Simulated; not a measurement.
**Be3N2 (P6_3/mmc): H_i (antibonding, by N), q = −1**

Aim: the structure, spin and electronic states of H_i (antibonding, by N) in Be3N2 (P6_3/mmc) with charge −1. The model is a cell of 120 host atoms with 1 H put in.

Program: an electronic-structure code. Level of theory: plane-wave PAW DFT, PBEsol; relaxation and single points of a defect supercell at fixed charge in a uniform background. Results are calculated unless marked as measured.

## 1. Starting point

The cell holds 121 atoms: 72 Be, 48 N and 1 H. Cell: a = 9.829 Å, b = 9.829 Å, c = 9.710 Å, α = 90.0°, β = 90.0°, γ = 120.0°. It derives from Be3N2 (space group P6_3/mmc). Nearest the centre at fractional (0.500, 0.771, 0.750): H121 at 0.00 Å, N118 at 1.03 Å, Be107 at 1.43 Å, Be48 at 1.43 Å, Be97 at 1.96 Å, Be94 at 1.96 Å, N60 at 2.01 Å, N89 at 2.01 Å. The cell carries charge −1.

The host's dielectric constants go in as inputs: (4.54, 4.54, 5.47) for the electrons alone, (11.71, 11.71, 32.82) with the ions, from a response run on this crystal (DFPT, PBEsol) at that run's own cell.

The cell's shortest repeat is 9.7 Å.

## 2. Relaxing the atoms, PBEsol

Random displacements of about 0.05 Å break the site symmetry at the start, so that the relaxation can reach a distorted minimum if there is one. Forces are taken at one point at (¼, ¼, ¼). The cell holds 1 electron more than the neutral one, with a uniform background that keeps it neutral on the whole.

The input, qm1.relax/input.yaml:

```yaml
crystal:
  lattice:
    - [4.25594168, 2.45716908, 0.0]
    - [-4.25594168, 2.45716908, 0.0]
    - [0.0, 0.0, 9.71005664]
  atoms:
    - { symbol: Be, position: [0.0, 0.66666667, 0.07824696] }
    - { symbol: Be, position: [0.33333333, 0.33333333, 0.07824696] }
    - { symbol: Be, position: [0.66666667, 0.0, 0.07824696] }
    - { symbol: Be, position: [0.0, 0.33333333, 0.57824696] }
    - { symbol: Be, position: [0.33333333, 0.0, 0.57824696] }
    - { symbol: Be, position: [0.66666667, 0.66666667, 0.57824696] }
    - { symbol: Be, position: [0.0, 0.33333333, 0.92175304] }
    - { symbol: Be, position: [0.33333333, 0.0, 0.92175304] }
    - { symbol: Be, position: [0.66666667, 0.66666667, 0.92175304] }
    - { symbol: Be, position: [0.0, 0.66666667, 0.42175304] }
    - { symbol: Be, position: [0.33333333, 0.33333333, 0.42175304] }
    - { symbol: Be, position: [0.66666667, 0.0, 0.42175304] }
    - { symbol: Be, position: [0.0, 0.0, 0.25] }
    - { symbol: Be, position: [0.33333333, 0.66666667, 0.25] }
    - { symbol: Be, position: [0.66666667, 0.33333333, 0.25] }
    - { symbol: Be, position: [0.0, 0.0, 0.75] }
    - { symbol: Be, position: [0.33333333, 0.66666667, 0.75] }
    - { symbol: Be, position: [0.66666667, 0.33333333, 0.75] }
    - { symbol: "N", position: [0.0, 0.0, 0.0] }
    - { symbol: "N", position: [0.33333333, 0.66666667, 0.0] }
    - { symbol: "N", position: [0.66666667, 0.33333333, 0.0] }
    - { symbol: "N", position: [0.0, 0.0, 0.5] }
    - { symbol: "N", position: [0.33333333, 0.66666667, 0.5] }
    - { symbol: "N", position: [0.66666667, 0.33333333, 0.5] }
    - { symbol: "N", position: [0.0, 0.66666667, 0.25] }
    - { symbol: "N", position: [0.33333333, 0.33333333, 0.25] }
    - { symbol: "N", position: [0.66666667, 0.0, 0.25] }
    - { symbol: "N", position: [0.0, 0.33333333, 0.75] }
    - { symbol: "N", position: [0.33333333, 0.0, 0.75] }
    - { symbol: "N", position: [0.66666667, 0.66666667, 0.75] }
  supercell: [2, 2, 1]
  defects: [{ interstitial: { symbol: H, position: [0.5, 0.7713, 0.75] } }]
total_charge: -1
basis:
  ecutwfc: 420
  xc_grid: 2
hamiltonian:
  xc: pbesol
kpoints:
  mp_grid: { grid: [1, 1, 1], shift: [0.25, 0.25, 0.25] }
scf:
  occupations: { method: fixed }
  max_iter: 100
output:
  forces: true
  charged_corrections:
    epsilon: [4.54, 4.54, 5.47]
    static_epsilon: [11.71, 11.71, 32.82]
relax:
  f_tol: 0.02
  max_steps: 80
  random_displacement: { amplitude: 0.05, seed: 8478 }
checkpoint:
  write: "../qm1.relax.run"
  compress: false
  write_wavefunctions: true
  write_every: 100000
```

On the command line:

```sh
$ dft run input.yaml --threads 4 --pin off --max-ram 7536MiB --backend cpu --events-out ev --progress --plain --runs-dir out
```

Numbers of over 12 decimals in the logs are rounded to 6 here.

Log:

```text
[... repeated set-up lines and file paths are left out, and long positions are rounded to six places ...]
Engine: dft, aarch64-unknown-linux-gnu
Pseudopotentials: kind: paw
Pseudopotential: Be, paw, valence charge 2, recommended cutoff 420 eV (normal), Be.paw
Pseudopotential: N, paw, valence charge 5, recommended cutoff 420 eV (normal), N.paw
Pseudopotential: H, paw, valence charge 1, recommended cutoff 420 eV (normal), H.paw
Functional definition: PBEsol
  exchange = pbesol_x
  correlation = pbesol_c
Crystal: 121 atoms, lattice volume = 812.349 Å³
Basis set: ecut = 420 eV, 15933 PW (Γ), exchange–correlation on 144×144×144 points (8 copies of the dense FFT grid, shifted against one another)
Bands: 314, of which v1, the nominal top of the filled ones, is band 193 counted from 1 (192 counted from 0)
Symmetry: 1 space group operations
k-points: 1
Non-local potential: Be, projectors of the file, l = 0: 2, l = 1: 2, l = 2: 1
Non-local potential: N, projectors of the file, l = 0: 2, l = 1: 2, l = 2: 1
Non-local potential: H, projectors of the file, l = 0: 2, l = 1: 1
PAW form: soft (Blöchl's): semilocal exchange-correlation on the pseudo side does not see the compensation charge
PAW frozen core: Be, regenerated for the run's functional, and the local potential with it (the file was generated under x = pbe(κ = 0.804, μ = 0.219515), c = pbe(β = 0.066725))
PAW frozen core: N, regenerated for the run's functional, and the local potential with it (the file was generated under x = pbe(κ = 0.804, μ = 0.219515), c = pbe(β = 0.066725))
PAW one-centre angular grid: Be, 110 points (default); XC on 64 Gauss nodes
PAW one-centre angular grid: N, 110 points (default); XC on 64 Gauss nodes
PAW one-centre angular grid: H, 110 points (default); XC on 64 Gauss nodes
Initial density: superposition of atomic densities (neutral atoms scaled as one to the charged cell's electrons: chi_scale 0, normalization atom), corrected by the library's trained network
Initial wavefunctions: pseudopotential atomic-orbital guess
Functional: x = pbesol(κ = 0.804, μ = 0.123457), c = pbesol(β = 0.046)
SCF iter   1: F=—  HF=-24802.875732 eV  |F-HF|=—  |Δ(HF+E_count)|=         —  Δρ=1.50e-2  dr2=2.03e0  ethr=1.77e-3  ⟨swp⟩=6.0  Hψ=1334  notcnv=0  defer=119
preconditioner: auto → Resta (q_TF=auto, 2.410 Å⁻¹)  ε∞=3.7  [insulator: Δε(μ)=0.036 eV  Ē_g=15.446 eV  n_scr=198 (ndim 8)  ℏωp=25.6 eV  f_vac=0.000  ε∞_Penn≈3.7]
SCF iter   2: F=—  HF=-24802.332715 eV  |F-HF|=—  |Δ(HF+E_count)|=   5.43e-1  Δρ=5.01e-3  dr2=3.81e-1  ethr=5.25e-4  ⟨swp⟩=2.0  Hψ=469  notcnv=0  defer=119
SCF iter   3: F=—  HF=-24802.350254 eV  |F-HF|=—  |Δ(HF+E_count)|=   1.75e-2  Δρ=4.51e-3  dr2=3.21e-1  ethr=9.88e-5  ⟨swp⟩=3.0  Hψ=399  notcnv=0  defer=119
SCF iter   4: F=—  HF=-24802.305841 eV  |F-HF|=—  |Δ(HF+E_count)|=   4.44e-2  Δρ=2.88e-3  dr2=1.28e-1  ethr=8.32e-5  ⟨swp⟩=2.0  Hψ=203  notcnv=0  defer=119
SCF iter   5: F=—  HF=-24802.336074 eV  |F-HF|=—  |Δ(HF+E_count)|=   3.02e-2  Δρ=4.69e-3  dr2=4.35e-1  ethr=3.31e-5  ⟨swp⟩=3.0  Hψ=399  notcnv=0  defer=119  recentre
SCF iter   6: F=—  HF=-24802.295484 eV  |F-HF|=—  |Δ(HF+E_count)|=   4.06e-2  Δρ=2.43e-3  dr2=1.09e-1  ethr=3.31e-5  ⟨swp⟩=2.0  Hψ=205  notcnv=0  defer=119
SCF iter   7: F=—  HF=-24802.295393 eV  |F-HF|=—  |Δ(HF+E_count)|=   9.13e-5  Δρ=2.72e-3  dr2=1.41e-1  ethr=2.82e-5  ⟨swp⟩=1.0  Hψ=202  notcnv=0  defer=114
SCF iter   8: F=—  HF=-24802.291480 eV  |F-HF|=—  |Δ(HF+E_count)|=   3.91e-3  Δρ=7.37e-4  dr2=7.79e-3  ethr=2.82e-5  ⟨swp⟩=1.0  Hψ=202  notcnv=0  defer=113
SCF iter   9: F=—  HF=-24802.293119 eV  |F-HF|=—  |Δ(HF+E_count)|=   1.64e-3  Δρ=2.57e-3  dr2=1.29e-1  ethr=2.02e-6  ⟨swp⟩=1.0  Hψ=314  notcnv=0  defer=115
SCF iter  10: F=—  HF=-24802.290864 eV  |F-HF|=—  |Δ(HF+E_count)|=   2.26e-3  Δρ=5.83e-4  dr2=5.87e-3  ethr=2.02e-6  ⟨swp⟩=1.0  Hψ=202  notcnv=0  defer=115
SCF iter  11: F=—  HF=-24802.291742 eV  |F-HF|=—  |Δ(HF+E_count)|=   8.77e-4  Δρ=2.41e-3  dr2=1.13e-1  ethr=1.52e-6  ⟨swp⟩=1.0  Hψ=202  notcnv=0  defer=116  recentre
SCF iter  12: F=—  HF=-24802.291681 eV  |F-HF|=—  |Δ(HF+E_count)|=   6.11e-5  Δρ=1.62e-3  dr2=4.86e-2  ethr=1.52e-6  ⟨swp⟩=2.0  Hψ=203  notcnv=0  defer=117
SCF iter  13: F=—  HF=-24802.290735 eV  |F-HF|=—  |Δ(HF+E_count)|=   9.45e-4  Δρ=1.93e-4  dr2=4.89e-4  ethr=1.52e-6  ⟨swp⟩=1.0  Hψ=202  notcnv=0  defer=115
SCF iter  14: F=—  HF=-24802.290671 eV  |F-HF|=—  |Δ(HF+E_count)|=   6.48e-5  Δρ=6.39e-5  dr2=4.10e-5  ethr=1.27e-7  ⟨swp⟩=2.0  Hψ=203  notcnv=0  defer=116
SCF iter  15: F=—  HF=-24802.290678 eV  |F-HF|=—  |Δ(HF+E_count)|=   7.47e-6  Δρ=2.50e-4  dr2=1.20e-3  ethr=1.06e-8  ⟨swp⟩=2.0  Hψ=332  notcnv=0  defer=116
SCF iter  16: F=—  HF=-24802.290663 eV  |F-HF|=—  |Δ(HF+E_count)|=   1.51e-5  Δρ=4.72e-5  dr2=3.76e-5  ethr=1.06e-8  ⟨swp⟩=2.0  Hψ=395  notcnv=0  defer=116
SCF iter  17: F=—  HF=-24802.290663 eV  |F-HF|=—  |Δ(HF+E_count)|=   5.14e-8  Δρ=4.26e-5  dr2=3.45e-5  ethr=9.73e-9  ⟨swp⟩=2.0  Hψ=203  notcnv=0  defer=117
SCF iter  18: F=-24802.290657 eV  HF=-24802.290662 eV  |F-HF|=5.15e-6  |Δ(HF+E_count)|=   8.43e-7  Δρ=2.00e-5  dr2=7.28e-6  ethr=2.59e-9  ⟨swp⟩=2.0  Hψ=713  notcnv=0
SCF 1 converged in 18 iterations: F = -24802.290657 eV  dr2 = 7.28e-6
  greatest PAW one-centre occupation: 0.799 electrons in one spin orbital (limit 2), on the N atom at site 117 (counted from 0), in its partial waves of l = 0
relax step   1: F+E_penalty+E_count = -24802.29065690 eV  Δ(F+E_penalty+E_count) = +0.000e0 eV  max|allowed force component| = 3.280e0 eV/Å  Δτ_max = 0.0000 Å  (18 SCF iters, dr2 threshold 1.00e-5 eV, accepted)
[... the SCF cycles and remarks between the steps are left out from here to the last step ...]
relax step   2: F+E_penalty+E_count = -24804.70842231 eV  Δ(F+E_penalty+E_count) = -2.418e0 eV  max|allowed force component| = 1.990e0 eV/Å  Δτ_max = 0.0830 Å  (6 SCF iters, dr2 threshold 1.00e-4 eV, accepted)
relax step   3: F+E_penalty+E_count = -24805.46055496 eV  Δ(F+E_penalty+E_count) = -7.521e-1 eV  max|allowed force component| = 7.304e0 eV/Å  Δτ_max = 0.1742 Å  (6 SCF iters, dr2 threshold 1.00e-4 eV, accepted)
relax step   4: F+E_penalty+E_count = -24806.01447679 eV  Δ(F+E_penalty+E_count) = -5.539e-1 eV  max|allowed force component| = 5.371e-1 eV/Å  Δτ_max = 0.0988 Å  (5 SCF iters, dr2 threshold 1.00e-4 eV, accepted)
relax step   5: F+E_penalty+E_count = -24805.89696999 eV  Δ(F+E_penalty+E_count) = +1.175e-1 eV  max|allowed force component| = 2.957e-1 eV/Å  Δτ_max = 0.2000 Å  (6 SCF iters, dr2 threshold 1.80e-5 eV, rejected (line search))
[...]
relax step  15: F+E_penalty+E_count = -24806.22591676 eV  Δ(F+E_penalty+E_count) = -2.733e-3 eV  max|allowed force component| = 3.748e-2 eV/Å  Δτ_max = 0.0190 Å  (5 SCF iters, dr2 threshold 1.35e-6 eV, accepted)
relax step  16: F+E_penalty+E_count = -24806.22985891 eV  Δ(F+E_penalty+E_count) = -3.942e-3 eV  max|allowed force component| = 1.044e-1 eV/Å  Δτ_max = 0.0444 Å  (6 SCF iters, dr2 threshold 4.23e-7 eV, accepted)
relax step  17: F+E_penalty+E_count = -24806.24269283 eV  Δ(F+E_penalty+E_count) = -1.283e-2 eV  max|allowed force component| = 2.491e-1 eV/Å  Δτ_max = 0.0565 Å  (5 SCF iters, dr2 threshold 3.28e-6 eV, accepted)
relax step  18: F+E_penalty+E_count = -24806.30582506 eV  Δ(F+E_penalty+E_count) = -6.313e-2 eV  max|allowed force component| = 7.846e-1 eV/Å  Δτ_max = 0.1145 Å  (6 SCF iters, dr2 threshold 6.20e-5 eV, accepted)
relax step  19: F+E_penalty+E_count = -24806.58142744 eV  Δ(F+E_penalty+E_count) = -2.756e-1 eV  max|allowed force component| = 1.984e0 eV/Å  Δτ_max = 0.1403 Å  (6 SCF iters, dr2 threshold 1.00e-4 eV, accepted)
relax step  20: F+E_penalty+E_count = -24807.41265587 eV  Δ(F+E_penalty+E_count) = -8.312e-1 eV  max|allowed force component| = 3.323e0 eV/Å  Δτ_max = 0.1937 Å  (6 SCF iters, dr2 threshold 1.00e-4 eV, accepted)
relax step  21: F+E_penalty+E_count = -24808.59964385 eV  Δ(F+E_penalty+E_count) = -1.187e0 eV  max|allowed force component| = 2.696e0 eV/Å  Δτ_max = 0.1949 Å  (5 SCF iters, dr2 threshold 1.00e-4 eV, accepted)
relax step  22: F+E_penalty+E_count = -24809.42257076 eV  Δ(F+E_penalty+E_count) = -8.229e-1 eV  max|allowed force component| = 1.438e0 eV/Å  Δτ_max = 0.1950 Å  (5 SCF iters, dr2 threshold 1.00e-4 eV, accepted)
relax step  23: F+E_penalty+E_count = -24809.93024607 eV  Δ(F+E_penalty+E_count) = -5.077e-1 eV  max|allowed force component| = 2.504e-1 eV/Å  Δτ_max = 0.2000 Å  (5 SCF iters, dr2 threshold 1.00e-4 eV, accepted)
relax step  24: F+E_penalty+E_count = -24809.99633479 eV  Δ(F+E_penalty+E_count) = -6.609e-2 eV  max|allowed force component| = 2.497e-1 eV/Å  Δτ_max = 0.2000 Å  (6 SCF iters, dr2 threshold 3.92e-6 eV, accepted)
relax step  25: F+E_penalty+E_count = -24810.02618756 eV  Δ(F+E_penalty+E_count) = -2.985e-2 eV  max|allowed force component| = 5.922e-2 eV/Å  Δτ_max = 0.0616 Å  (5 SCF iters, dr2 threshold 3.90e-6 eV, accepted)
SCF iter   1: F=—  HF=-24810.028552 eV  |F-HF|=—  |Δ(HF+E_count)|=         —  Δρ=5.13e-4  dr2=2.98e-3  ethr=7.18e-6  ⟨swp⟩=5.0  Hψ=584  notcnv=0  defer=119
SCF iter   2: F=—  HF=-24810.027843 eV  |F-HF|=—  |Δ(HF+E_count)|=   7.09e-4  Δρ=2.65e-4  dr2=6.97e-4  ethr=7.71e-7  ⟨swp⟩=1.0  Hψ=322  notcnv=0  defer=119
SCF iter   3: F=—  HF=-24810.027620 eV  |F-HF|=—  |Δ(HF+E_count)|=   2.23e-4  Δρ=7.60e-5  dr2=4.61e-5  ethr=1.81e-7  ⟨swp⟩=2.0  Hψ=347  notcnv=0  defer=112
SCF iter   4: F=—  HF=-24810.028064 eV  |F-HF|=—  |Δ(HF+E_count)|=   4.44e-4  Δρ=1.83e-5  dr2=2.57e-6  ethr=1.19e-8  ⟨swp⟩=2.0  Hψ=386  notcnv=0  defer=112
SCF iter   5: F=—  HF=-24810.028064 eV  |F-HF|=—  |Δ(HF+E_count)|=   5.44e-7  Δρ=4.61e-6  dr2=1.44e-7  ethr=6.65e-10  ⟨swp⟩=2.0  Hψ=345  notcnv=0  defer=112
SCF iter   6: F=-24810.028064 eV  HF=-24810.028064 eV  |F-HF|=8.97e-9  |Δ(HF+E_count)|=   1.86e-8  Δρ=1.83e-6  dr2=1.99e-8  ethr=2.59e-11  ⟨swp⟩=3.0  Hψ=704  notcnv=0
SCF 26 converged in 6 iterations: F = -24810.028064 eV  dr2 = 1.99e-8
relax step  26: F+E_penalty+E_count = -24810.02806362 eV  Δ(F+E_penalty+E_count) = -1.876e-3 eV  max|allowed force component| = 9.995e-3 eV/Å  Δτ_max = 0.0152 Å  (6 SCF iters, accepted)
NSCF: frozen V_eff on 1 k-points
the band table was solved once a step of the walk had ended and its energy, with any forces and stress, was formed, with the checks that follow a solve (1656 applications of the Hamiltonian). They found nothing against the state; [...]
SCF converged after 6 iterations
Free energy (F): -24810.028064 eV
Harris-Foulkes:  -24810.028064 eV  (|F-HF|=8.97e-9)
Internal energy: -24810.028064 eV  (E = F + TS)
E sigma→0 (E₀):  -24810.028064 eV
Fermi energy:    8.355249 eV
--- Per-component energies (eV) ---
  E_band       = 690.700338
  E_kinetic    = 8015.478360
  E_local      = -9723.136644  (includes V_loc(G=0)·N_el)
  E_nonlocal   = 2525.231517
  E_hartree    = 3091.371860
  E_xc         = -4359.995051
  E_vxc        = -5265.403823  (∫ρ·V_xc dr)
  E_paw        = -10023.159945  (= ΣΔE_a)
  E_vpaw       = -1044.216352  (= ΣTr[D̂ρ^β])
  E_aug_tail   = 0.003104  (compensation charges beyond the density's cutoff)
  E_ewald      = -14337.856262
  E_core_change = 2.034999  (= ΣΔE_core)
  E_smearing   = -0.000000  (= −TS)
  E_closure    = 0.000000  (closes the sum)
  E_deformation_potential = -18.724375  (in the stress; not in F)
  Σ components = -24810.028064   (vs F -24810.028064, Δ=0.00e0)
--- Forces (eV/Å), atoms counted from 1 ---
  atom   1  Be     0.00095428    -0.00084562     0.00234941
  atom   2  Be     0.00160220     0.00034550     0.00570437
  [... 33 atoms left out ...]
  atom  36  Be     0.00333506     0.00181060    -0.00296993
  [... 11 atoms left out ...]
  atom  48  Be    -0.00081479     0.00540711    -0.00092462
  [... 11 atoms left out ...]
  atom  60  N     -0.00951347    -0.00699624    -0.00024884
  [... 15 atoms left out ...]
  atom  76  Be     0.00548093    -0.00068814     0.00155820
  [... 12 atoms left out ...]
  atom  89  N      0.00052519     0.00999477    -0.00081522
  [... 4 atoms left out ...]
  atom  94  Be    -0.00446869     0.00284313    -0.00229201
  [... 2 atoms left out ...]
  atom  97  Be    -0.00080717     0.00257042    -0.00430114
  [... 9 atoms left out ...]
  atom 107  Be    -0.00422862    -0.00006743    -0.00004368
  [... 10 atoms left out ...]
  atom 118  N      0.00815220    -0.00603736    -0.00099510
  [... 2 atoms left out ...]
  atom 121  H     -0.00003527    -0.00089334    -0.00450458
  max |Σ_I F_I| component: 5.59e-5 eV/Å
--- Charged-cell corrections in eV (Makov–Payne, q = -1.000 e, ε = [11.710, 11.710, 32.820]) ---
  F (periodic)     = -24810.028064  (uncorrected; the corrections below are reported, never added to it)
  E_corr1          = +0.124288  (monopole, q²α_M/2ε̄L, of the cell on which ε is isotropic)
  F Makov-Payne    = -24809.903776  (F + E_corr1; no measured alignment; for a localised charge, not one spread in a band: unchecked)
  no potential alignment in this run, which stands beside a crystal: run the host's input off dft write-host-input, and read the two finished runs by dft place-levels (neither reads a slab, a wire or a sheet, whose cell leaves a vacuum)
--- Band table (eV) ---
  k-point 0: bands = ["-8.2063", "-7.9272", "-7.9150", "-7.8655", [... 306 left out ...] "19.5646", "19.6033", "19.6588", "19.6661"]
--- Relaxed structure (26 steps of the walk, 25 accepted, 0 SCFs on fresh bases) ---
  F+E_penalty+E_count = -24810.02806362 eV   max|allowed force component| = 9.995e-3 eV/Å
  atoms:
    - { symbol: Be, position: [-5.064563451656623e-5, 0.333137, 0.077057] }
    - { symbol: Be, position: [0.166742, 0.166155, 0.077254] }
    [... 33 atoms left out ...]
    - { symbol: Be, position: [0.325986, 0.832970, 0.574205] }
    [... 11 atoms left out ...]
    - { symbol: Be, position: [0.332960, 0.665894, 0.723874] }
    [... 11 atoms left out ...]
    - { symbol: N, position: [0.330483, 0.833017, 0.742506] }
    [... 15 atoms left out ...]
    - { symbol: Be, position: [0.500088, 0.000171, 0.723799] }
    [... 12 atoms left out ...]
    - { symbol: N, position: [0.669713, 0.002677, 0.742354] }
    [... 4 atoms left out ...]
    - { symbol: Be, position: [0.499990, 0.658870, 0.574162] }
    [... 2 atoms left out ...]
    - { symbol: Be, position: [0.500093, 0.696979, 0.911747] }
    [... 9 atoms left out ...]
    - { symbol: Be, position: [0.667184, 0.833027, 0.723771] }
    [... 10 atoms left out ...]
    - { symbol: N, position: [0.500055, 0.663392, 0.742471] }
    [... 2 atoms left out ...]
    - { symbol: H, position: [0.500332, 0.833203, 0.868669] }
```

It took 5 min on 4 threads of Arm Neoverse V1, shared host; peak memory 1.7 GiB.

The steps of the relaxation (22 of 26):

| step | energy less that of the first step (eV) | largest force component (eV/Å) |
| --- | --- | --- |
| 1 | 0.0000 | 3.2803 |
| 2 | -2.4178 | 1.9897 |
| 3 | -3.1699 | 7.3043 |
| 5 | -3.6063 | 0.2957 |
| 6 | -3.7785 | 0.1691 |
| 7 | -3.8113 | 0.1107 |
| 8 | -3.8222 | 0.5668 |
| 9 | -3.8913 | 0.3047 |
| 11 | -3.9257 | 0.1215 |
| 12 | -3.9300 | 0.0807 |
| 13 | -3.9319 | 0.0434 |
| 14 | -3.9325 | 0.0683 |
| 15 | -3.9353 | 0.0375 |
| 16 | -3.9392 | 0.1044 |
| 18 | -4.0152 | 0.7846 |
| 19 | -4.2908 | 1.9837 |
| 20 | -5.1220 | 3.3226 |
| 21 | -6.3090 | 2.6955 |
| 22 | -7.1319 | 1.4382 |
| 24 | -7.7057 | 0.2497 |
| 25 | -7.7355 | 0.0592 |
| 26 | -7.7374 | 0.0100 |

Relaxation step 5 was tried and not accepted.

The atoms that moved most (Å, from the sites as typed, ahead of the random displacement, the mean shift of all atoms taken out):

| atom | dx | dy | dz | length |
| --- | --- | --- | --- | --- |
| H121 | -0.523 | 0.304 | 1.150 | 1.300 |
| Be39 | 0.266 | 0.149 | -0.100 | 0.321 |
| Be68 | 0.004 | -0.299 | -0.100 | 0.316 |
| Be97 | -0.256 | 0.148 | -0.099 | 0.312 |
| Be107 | 0.008 | -0.001 | -0.257 | 0.257 |
| Be76 | 0.000 | 0.000 | -0.256 | 0.256 |
| Be48 | 0.005 | -0.007 | -0.256 | 0.256 |
| Be45 | 0.004 | -0.016 | -0.156 | 0.156 |

The largest force component ends at 0.0100 eV/Å, within the tolerance of 0.02 eV/Å. The energy fell by 7.74 eV, counted from the randomly displaced start.

Neighbours of H121 at the end:

| atom | distance (Å) |
| --- | --- |
| Be39 | 1.401 |
| Be97 | 1.402 |
| Be68 | 1.403 |
| N89 | 2.068 |
| N118 | 2.069 |
| N60 | 2.070 |
| Be91 | 2.101 |
| Be107 | 2.161 |
| Be76 | 2.162 |
| Be48 | 2.164 |
| N110 | 2.195 |
| N79 | 2.195 |
| N51 | 2.197 |

(Continued in part 2 of 2.)

[Logs are printed without paths, hosts, clocks, repeated set-up lines and the standing remarks that a program may print on its own settings, such as how far it seeks lower states.]

[Hosts, paths, dates, database ids (printed as entryN), source tags and the programs' standing remarks are cut or masked in the printed files.]

[A defect's name tells the site on which it was built; relaxed atoms can leave that site.]

[For some hosts the program warned that the k-mesh of the response run may be too coarse for force constants and the static dielectric constant; such warnings are not shown here.]
